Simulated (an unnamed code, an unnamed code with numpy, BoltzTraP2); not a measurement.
# BeSe: hole mobility, acoustic against temperature, fitted and tested on a withheld row

The database entry behind the starting cell differs from later determinations by our own check (about 1.3 % short), so it need not match the best structure at ambient conditions.

System: BeSe, 1 Be and 1 Se in the cell, space group F-43m. Cell as run: a = 3.593, b = 3.593, c = 3.593 Å, angles 60.0, 60.0, 60.0°, 2 atoms. From the study “What limits the mobility in BeSe”.

Method: DFT LDA, scalar-relativistic, plane waves, PAW (unnamed code). Settings shared by all rows: cutoff 420 eV. The relaxation-time mobilities include in-scattering, computed again from the inputs after a first pass without it. The continuum model cannot tell whether a carrier traps itself on a few atoms, as holes do in many halides and oxides. Two models stand side by side: the polaron model dresses the carrier and counts polar modes alone, while the relaxation-time model keeps the bare mass and adds acoustic and impurity scattering, so their mobilities need not agree. Hellwarth's formula also reads low where kT is well under the phonon energy, by about 3kT/2ħω. These are closed-form models on parabolic, isotropic bands, good for trends.

Models at n = N_ionised = 1e16 cm^-3; no intervalley or optical deformation scattering.

Results; the value marked ? is withheld:

```csv
temperature (K),"hole mobility, acoustic (cm²/Vs)"
100,52800
150,28700
200,18700
300,?
400,6600
500,4720
700,2850
```

Choose a law, fit it, and give the withheld hole mobility, acoustic (temperature = 300 K).

**Law.** Phonon-limited mobilities often follow a power of the temperature over a limited range, a straight line of ln μ against ln T. Only rows from 200 K up are used. In symbols, ln μ = c0 + c1 ln T, with hole mobility, acoustic in cm²/Vs.

**Fit.** Least squares on 4 rows: the means are 6.01388 for ln T and 8.76145 for ln μ; the sums about the means are Sxx = 0.841449 and Sxy = -1.26366. So c1 = Sxy/Sxx = -1.5018 and c0 = 8.76145 − c1 × 6.01388 = 17.793.

```csv
temperature (K),ln T,ln μ,computed,fit,computed − fit
200,5.2983,9.8363,18700,18695.0,5.0
400,5.9915,8.7948,6600,6600.9,-0.9
500,6.2146,8.4596,4720,4721.7,-1.7
700,6.5511,7.9551,2850,2848.5,1.5
```

The exponent is c1 = -1.5, so μ goes as T^-1.5 over this range. This recovers the T^(−3/2) law that the deformation-potential formula has built in.

**Prediction.** At temperature = 300 K, ln T = 5.7038, the fit gives ln μ = 9.2270, so the law predicts 10168.3 cm²/Vs. The computed value is 10200 cm²/Vs, 31.7 above the prediction (0.3 % of it). The row lies between fitted rows, so this is an interpolation.

Wall times in the study that this comes from, which may hold more runs than are used here (LDA, BeSe, 2 atoms), all on 2 threads of Arm Neoverse V2, shared host:

| program | run | k-mesh | cutoff | dense mesh | runs | wall time |
| --- | --- | --- | --- | --- | --- | --- |
| unnamed code | SCF | 6×6×6 | 420 eV | – | 1 | 0.5 s |
| unnamed code | cell relaxation | 10×10×10 | 420 eV | – | 2 | 2.5 to 4.1 s each |
| unnamed code | SCF, dense-mesh levels and bands, from a saved state | 10×10×10 | 420 eV | 22×22×22 | 1 | 6.5 s |
| unnamed code | SCF and states at listed k-points, from a saved state | 10×10×10 | 420 eV | – | 1 | 2.8 s |
| BoltzTraP2 | BoltzTraP2 interpolation and integration | – | – | 22×22×22 | 1 | 8.9 s |
| unnamed code | SCF and states at listed k-points | 8×8×8 | 420 eV | – | 4 | 1.1 to 2 s each |
| unnamed code | relaxation of atoms and states at listed k-points | 8×8×8 | 420 eV | – | 2 | 4.9 to 5 s each |
| unnamed code | SCF | 8×8×8 | 420 eV | – | 1 | 1.4 s |
| unnamed code | DFPT phonons | 10×10×10 | 420 eV | – | 1 | 33 s |

[Launcher and loader lines and one remark on files are left out of these logs.]

[Logs are printed without paths, hosts, clocks, repeated set-up lines and the standing remarks that a program may print on its own settings, such as how far it seeks lower states.]

[Hosts, paths, dates, database ids (printed as entryN), source tags and the programs' standing remarks are cut or masked in the printed files.]
